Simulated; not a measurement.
# Sc_Ca (−1) in a 54-atom cell of CaO (Fm-3m), part 2 of 2

Wanted: the geometry of Sc_Ca at charge −1 in CaO (Fm-3m), and the states that it brings. We take a cell of 54 host atoms with 1 Ca taken out and 1 Sc put in.

Plane-wave PAW DFT, r2SCAN; relaxation and single points of a defect supercell at fixed charge in a uniform background.

So far: Starting point; Geometry, r2SCAN.

**3. Levels and charges at this geometry**

Level of this step: plane-wave PAW DFT, r2SCAN; single point of a charged defect supercell on the structure relaxed with r2SCAN; PAW set soft_1.

Defect states can disperse in a cell of this size, so the energy is taken again at a 2×2×2 shifted mesh, on the relaxed structure. This run also reports how far each state near the gap is spread.

The sampling is now a 2×2×2 shifted mesh.

Contents of qm1.point/input.yaml:

```yaml
crystal:
  checkpoint: "../qm1.relax.run"
  host: checkpoint
total_charge: -1
basis:
  ecutwfc: 500
  xc_grid: 2
hamiltonian:
  xc: r2scan
  pseudopotentials: { kind: paw, paw: { folder: soft_1 } }
kpoints:
  mp_grid: { grid: [2, 2, 2], shift: [0.5, 0.5, 0.5] }
scf:
  occupations: { method: fermi_dirac, width: 0.01 }
  max_iter: 80
output:
  forces: true
  eigenvalues: true
  charged_corrections:
    epsilon: 3.85
    static_epsilon: 16.67
    defect_position: [0.666667, 0.666667, 0.333333]
  eigenstates: { localisation: true }
  populations: true
  band_densities: [{ bands: [v1, v1] }, { bands: [c1, c1] }]
  write_density: true
  write_potential: true
  volumetric_format: npy
  elf: true
checkpoint:
  read: "../qm1.relax.run"
  write: "../qm1.point.run"
  compress: false
  write_wavefunctions: false
  write_every: 100000
```

The run is started by

```
$ dft run input.yaml --threads 4 --pin off --max-ram 15073MiB --backend cpu --events-out ev --progress --plain --runs-dir out
```

Numbers of over 12 decimals in the logs are rounded to 6 here.

What it wrote:

```text
[...]
crystal.checkpoint: the structure is that of <dir>, a `relax` run, at its step 9: its result, under r2scan at a charge of -1 e; 54 atoms read, 0 with a starting moment; crystal.structure_sha256 for this input is
[...]
Crystal: 54 atoms, lattice volume = 744.345 Å³
Basis set: ecut = 500 eV, 18883 PW (Γ), exchange–correlation on 150×150×150 points (8 copies of the dense FFT grid, shifted against one another)
Bands: 271, of which v1, the nominal top of the filled ones, is band 217 counted from 1 (216 counted from 0)
Symmetry: 1 space group operations
[...]
k-points: 4 of 8 (time reversal used)
[...]
Stability of the state it starts from, as read at its close in the unpolarized treatment: not read negative (Ritz values of 1 − χ₀K, real part plus size of imaginary part, from 1.1 to 3.1, by its mixing steps under no symmetry)
[...]
SCF iter   8: F=-64946.904224 eV  HF=-64946.904224 eV  |F-HF|=4.84e-8  |Δ(HF+E_count)|=   1.04e-7  Δρ=3.40e-6  dr2=6.84e-8  dr2_τ=7.74e-9  ethr=2.30e-11  ⟨swp⟩=21.5  Hψ=8694  notcnv=0
SCF 1 converged in 8 iterations: F = -64946.904224 eV  dr2 = 6.84e-8
[...]
SCF converged after 8 iterations
Free energy (F): -64946.904224 eV
[...]
Internal energy: -64946.901230 eV  (E = F + TS)
E sigma→0 (E₀):  -64946.902727 eV
Entropy (-TS):   -0.002994 eV (-0.055 meV/atom)
Fermi energy:    11.931311 eV
[...]
--- Forces (eV/Å), atoms counted from 1 ---
  atom   1  Ca     0.04365401    -0.07061887     0.02398009
  atom   2  O     -0.02259260     0.01351781    -0.01401175
  [... 6 atoms left out ...]
  atom   9  Ca    -0.07336109     0.07680376     0.13389581
  [... 11 atoms left out ...]
  atom  21  Ca     0.07529421    -0.07227441    -0.13557071
  [... 6 atoms left out ...]
  atom  28  O     -0.06920015     0.07318603     0.08906466
  [... 3 atoms left out ...]
  atom  32  O      0.08450967    -0.03176008     0.08038910
  [... 1 atom left out ...]
  atom  34  O     -0.08790411    -0.07678905     0.06776204
  [... 2 atoms left out ...]
  atom  37  Ca    -0.13569970    -0.07683546     0.07115120
  [... 6 atoms left out ...]
  atom  44  O      0.08653518     0.07488563    -0.06945909
  [... 1 atom left out ...]
  atom  46  O     -0.08363469     0.03111098    -0.08187985
  [... 3 atoms left out ...]
  atom  50  O      0.06829810    -0.07235590    -0.09242022
  atom  51  Sc     0.00368363     0.00101274    -0.00498058
  [... 3 atoms left out ...]
  max |Σ_I F_I| component: 2.34e-2 eV/Å
--- Charged-cell corrections in eV (Makov–Payne, q = -1.000 e, ε = 3.850 of the electrons, 16.670 with the ions) ---
[...]
E_corr1          = +0.595995  (monopole, q²α_M/2εL)
  F Makov-Payne    = n/a  (the rows are of the electrons' constant alone; dft place-levels tells what screens the charge)
[...]
--- Band table (eV) ---
[...]
[... further k-points left out ...]
--- Löwdin populations: 54 sites ---
  site symbol       q [e]
     0     Ca      8.3353
     1      O      7.3659
  [... 6 atoms left out ...]
     8     Ca      8.3315
  [... 11 atoms left out ...]
    20     Ca      8.3315
  [... 6 atoms left out ...]
    27      O      7.2425
  [... 3 atoms left out ...]
    31      O      7.2335
  [... 1 atom left out ...]
    33      O      7.2423
  [... 2 atoms left out ...]
    36     Ca      8.3315
  [... 6 atoms left out ...]
    43      O      7.2421
  [... 1 atom left out ...]
    45      O      7.2336
  [... 3 atoms left out ...]
    49      O      7.2426
    50     Sc     10.0582
  [... 3 atoms left out ...]
  spilling = 0.021002 (of n_electrons = 434.000000)
--- Band densities, each state counted as filled ---
  window                                       electrons  max residual (eV)  cut levels
  bands: [v1, v1]                               2.000000             2.7e-9           0
  bands: [c1, c1]                               2.000000             2.4e-4           0
```

The job ended after 79 s (4 threads of Intel Xeon Platinum 8259CL at 2.50GHz (Skylake/Cascade Lake), shared host; peak memory 4.9 GiB; 5 min of CPU time).

Under r2SCAN at a 2×2×2 shifted mesh the largest force component on this structure is 0.15 eV/Å, so it isn't at rest in these settings.

States next to the filling edge at the first k-point, on the run's own zero (eigenstates.tsv). The participation number counts the atoms that a state is spread over, of 54; bands count from 0.

```
spin  band  energy (eV)  occupation  participation  largest share on  share
both   211        7.031        2.00           21.5               O30   0.09
both   212        7.052        2.00           19.1               O26   0.09
both   213        7.167        2.00           25.7               O26   0.06
both   214        7.311        2.00           26.6               O26   0.05
both   215        7.313        2.00           26.5               O26   0.05
both   216       11.907        1.83           21.4              Sc51   0.18
both   217       11.956        0.16           23.8              Sc51   0.16
both   218       11.982        0.01           21.0              Sc51   0.18
both   219       12.478        0.00           32.6              Sc51   0.10
both   220       12.480        0.00           37.5              Sc51   0.08
both   221       12.487        0.00           33.9              Sc51   0.10
```

Valence electrons by atom (Löwdin), nearest atoms first, with the excess over far atoms of the same element, which can also hold differences between inequivalent host sites (the log counts sites from 0):

```
atom  distance from the centre (Å)  electrons  excess
Sc51                          0.00     10.058       -
 O32                          2.24      7.233  -0.133
 O46                          2.24      7.234  -0.133
 O50                          2.27      7.243  -0.124
 O34                          2.27      7.242  -0.124
 O44                          2.27      7.242  -0.124
 O28                          2.27      7.242  -0.124
Ca37                          3.37      8.331  -0.005
```

ELF in the ac plane at fractional y = 0.667, through the centre, with atoms of Ca and Sc within 0.45 Å of it. It is the smooth field of the valence electrons, not physical close to the nuclei.

Ten even steps from '_' (0.03) to '@' (0.85), each cell a mean:
```
@@@@@@--______--@@@@@@@@%%..______++@@@@@@@@**______..##@@
@@@@%%==____..__::##@@@@##..__..____==%%@@@@**____..__..++
::----..____::..____::--::____..::..__..----..____....____
__________________________________________________________
____....________________....________________....__________
==..__....__..++##**--__....____--**##++..__....____==####
@@##..______::%%@@@@@@++________++@@@@@@%%--______..##@@@@
@@@@##..____..##@@@@@@@@++______--@@@@@@@@%%::______++@@@@
@@@@@@==______::%%@@@@@@%%..______++@@@@@@@@**______..##@@
@@@@%%==____..__::##@@@@##..__....__==%%@@@@**____..__..++
::----..____::..____::--::____..--..__..----..____::::____
________________________________....______________________
____....________________..::______________..::..__________
==____....__..++##**--__..::..__..==++--__..::::____==##**
@@##..______::%%@@@@@@++____..__::######**..__..__..##@@@@
@@@@##..____..##@@@@@@@@==______..##++..++**..______++@@@@
@@@@@@--______::%%@@@@@@%%..______--##====##==______..##@@
@@@@%%==____..__::##@@@@##..__..::__::**####--__..::__..++
::----..____::..____::--::____..--::____..::____..::::____
________________________________....________________..____
____....________________....______________..::..__________
==____....__..++##**::__..::____--**##++..__..::____==####
@@##..______::%%@@@@@@++________++@@@@@@%%--______..##@@@@
@@@@##..____..##@@@@@@@@==______--@@@@@@@@%%::______++@@@@
```
Columns run along a (10.2 Å), rows up along c (10.2 Å). Atoms in or near the plane, at fractional coordinates: Ca at (0.00, 0.00), Ca at (0.00, 0.33), Ca at (0.00, 0.67), Ca at (0.33, 0.00), Ca at (0.33, 0.33), Ca at (0.33, 0.67), Ca at (0.67, 0.00), Sc at (0.67, 0.33), Ca at (0.67, 0.67).

Electrostatic potential energy in the ac plane at fractional y = 0.667, through the centre, with atoms of Ca and Sc within 0.45 Å of it. With pseudopotentials it is smooth inside the atoms' cores, unlike the true potential.

Ten even steps from '_' (-57 eV) to '@' (12 eV), each cell a mean:
```
__..++%%@@@@@@%%++..__::**%%@@@@@@##==____--##@@@@@@@@**::
++==**%%@@@@@@@@%%**====##%%@@@@@@@@%%**==++##@@@@@@@@@@##
%%%%%%@@@@@@@@@@@@@@%%%%%%@@@@@@@@@@@@@@%%%%%%@@@@@@@@@@@@
@@@@@@@@@@@@@@@@@@@@@@@@@@@@@@@@@@@@@@@@@@@@@@@@@@@@@@@@@@
@@@@@@@@@@@@@@@@@@@@@@@@@@@@@@@@@@@@@@@@@@@@@@@@@@@@@@@@@@
%%@@@@@@@@@@%%##**##%%@@@@@@@@@@%%######%%@@@@@@@@@@%%####
--**%%@@@@@@%%**::::==##@@@@@@@@%%==::::++%%@@@@@@@@##--..
__::**@@@@@@@@**..____--%%@@@@@@%%++____..++%%@@@@@@##--__
__..==%%@@@@@@%%++..__..**%%@@@@@@##--____--##@@@@@@@@**::
++==**%%@@@@@@@@%%**====##%%@@@@@@@@%%++==++##@@@@@@@@@@##
%%%%%%@@@@@@@@@@@@@@%%%%%%@@@@@@@@@@@@@@%%%%%%@@@@@@@@@@@@
@@@@@@@@@@@@@@@@@@@@@@@@@@@@@@@@@@@@@@@@@@@@@@@@@@@@@@@@@@
@@@@@@@@@@@@@@@@@@@@@@@@@@@@@@@@@@@@@@@@@@@@@@@@@@@@@@@@@@
%%@@@@@@@@@@%%##**##%%@@@@@@@@@@%%##**##%%@@@@@@@@@@%%####
--**%%@@@@@@%%**::::==##@@@@@@@@##==::--++%%@@@@@@@@##--..
__::**@@@@@@@@**..____--%%@@@@@@%%++..__..++%%@@@@@@##--__
__..++%%@@@@@@%%++..__..**%%@@@@@@##==....--##@@@@@@@@**::
++==**%%@@@@@@@@%%**====##%%@@@@@@@@##++==++##@@@@@@@@@@##
%%%%%%@@@@@@@@@@@@@@%%%%%%@@@@@@@@@@@@@@%%%%%%@@@@@@@@@@@@
@@@@@@@@@@@@@@@@@@@@@@@@@@@@@@@@@@@@@@@@@@@@@@@@@@@@@@@@@@
@@@@@@@@@@@@@@@@@@@@@@@@@@@@@@@@@@@@@@@@@@@@@@@@@@@@@@@@@@
%%@@@@@@@@@@%%##**##%%@@@@@@@@@@%%##**##%%@@@@@@@@@@%%####
--**%%@@@@@@%%**::::==##@@@@@@@@%%==::::++%%@@@@@@@@##--..
__::**@@@@@@@@**..____--%%@@@@@@%%++______++%%@@@@@@##--__
```
Columns run along a (10.2 Å; values clipped at the 3rd and 97th percentile), rows up along c (10.2 Å). Atoms in or near the plane, at fractional coordinates: Ca at (0.00, 0.00), Ca at (0.00, 0.33), Ca at (0.00, 0.67), Ca at (0.33, 0.00), Ca at (0.33, 0.33), Ca at (0.33, 0.67), Ca at (0.67, 0.00), Sc at (0.67, 0.33), Ca at (0.67, 0.67).

Valence density in the ac plane at fractional y = 0.667, through the centre, with atoms of Ca and Sc within 0.45 Å of it. It is the smooth field of the valence electrons, not physical close to the nuclei.

Ten even steps from '_' (0.1 e/Å³) to '@' (8.2 e/Å³), each cell a mean:
```
**++::__________::++**==..__________--****--__________..==
::::..____________..::::..____________..::::______________
__________________________________________________________
__________________________________________________________
__________________________________________________________
________________..__________________..________________....
--..__________..====::____________::====..__________..--==
##==..________..==##**--__________::**##++..__________--##
**++::__________::++**==..__________--****--__________..==
::::..____________..::::..____________..::::______________
__________________________________________________________
__________________________________________________________
__________________________________________________________
________________..__________________..________________....
--..__________..====::____________::++++::__________..--==
##==..________..==##**--__________::##@@##::__________--##
**++::__________::++**==..__________--##%%--__________..==
::::..____________..::::..____________..--::______________
__________________________________________________________
__________________________________________________________
__________________________________________________________
________________..__________________..________________....
--..__________..====::____________::====::__________..--==
##==..________..==##**--__________::**##++::__________--##
```
Columns run along a (10.2 Å), rows up along c (10.2 Å). Atoms in or near the plane, at fractional coordinates: Ca at (0.00, 0.00), Ca at (0.00, 0.33), Ca at (0.00, 0.67), Ca at (0.33, 0.00), Ca at (0.33, 0.33), Ca at (0.33, 0.67), Ca at (0.67, 0.00), Sc at (0.67, 0.33), Ca at (0.67, 0.67).

From the caveats of place-levels on the r2SCAN run of this state at a 2×2×2 shifted mesh, each cut to its opening words:

- charge −1: it parts from the run at its places by a charge that spreads by about 3.5 Å along one vector (1.4 Å or more is wide), by its potential at epsilon 3.85, taken [...]
- charge −1: a band-filling correction moves a carrier to the host's band edge, which changes its energy by -0.199 eV
- charge −1: its alignment with the host at atomic sites is doubtful: the cell is too small to show whether the defect's potential has decayed: take a larger one
- charge −1: the host's ions (past the first shell or, of a walk that freed a part, those that it held) aren't shown at rest: they stand up to 0.022 Å off their sites, 0.24 [...]

**4. Summary of results**

```json
{
 "charge": "−1",
 "total moment": "none, the run has no spin polarisation",
 "energy gained in the first finished relaxation of this state as set up": "0.82 eV, from the randomly displaced start",
 "largest displacement from the ideal sites": "0.16 Å",
 "neighbours of Sc51": "O 2.24, O 2.24, O 2.27, O 2.27, O 2.27, O 2.27 Å",
 "move of Sc51 off its site": "0.00 Å",
 "states at the filling edge": "filled in part"
}
```

In words: At charge −1 the cell relaxes by 0.82 eV from its start (a figure that depends in part on that start) in its first finished relaxation; after the last one (r2SCAN) atoms stand up to 0.16 Å from the ideal sites. place-levels (r2SCAN) holds charge −1 at 0 μB (lowest) and 2 μB (0.24 eV over the lowest), and puts (0/−1) at 4.23 eV (with band filling) (no change of the lowest state) above the valence top, with a gap of 4.20 eV. The energy fell by 0.816 eV from the randomly displaced start; against the sites as typed, O32 ends farthest off, by 0.16 Å, once the mean shift is taken out. Against a neutral run at the same places, place-levels reads the difference in charge as wide (3.48 Å where it is widest against the cell, wide from 1.44 Å); the carrier so read can be that of either run. Under r2SCAN at a 2×2×2 shifted mesh, some levels at the filling edge are filled in part, under a smearing of 0.01 eV. Under r2SCAN at a 2×2×2 shifted mesh, the place-levels run that reads this state adds a band-filling term of -0.20 eV, which it does where it finds carriers beyond a band edge of the host. Limits: r2SCAN makes the gap too small and tends to spread out bound carriers; force components of up to 0.15 eV/Å remain in a run at the final settings.

[Logs are printed without paths, hosts, clocks, repeated set-up lines and the standing remarks that a program may print on its own settings, such as how far it seeks lower states.]

[Hosts, paths, dates, database ids (printed as entryN), source tags and the programs' standing remarks are cut or masked in the printed files.]

[A defect's name tells the site on which it was built; relaxed atoms can leave that site.]

[For some hosts the program warned that the k-mesh of the response run may be too coarse for force constants and the static dielectric constant; such warnings are not shown here.]
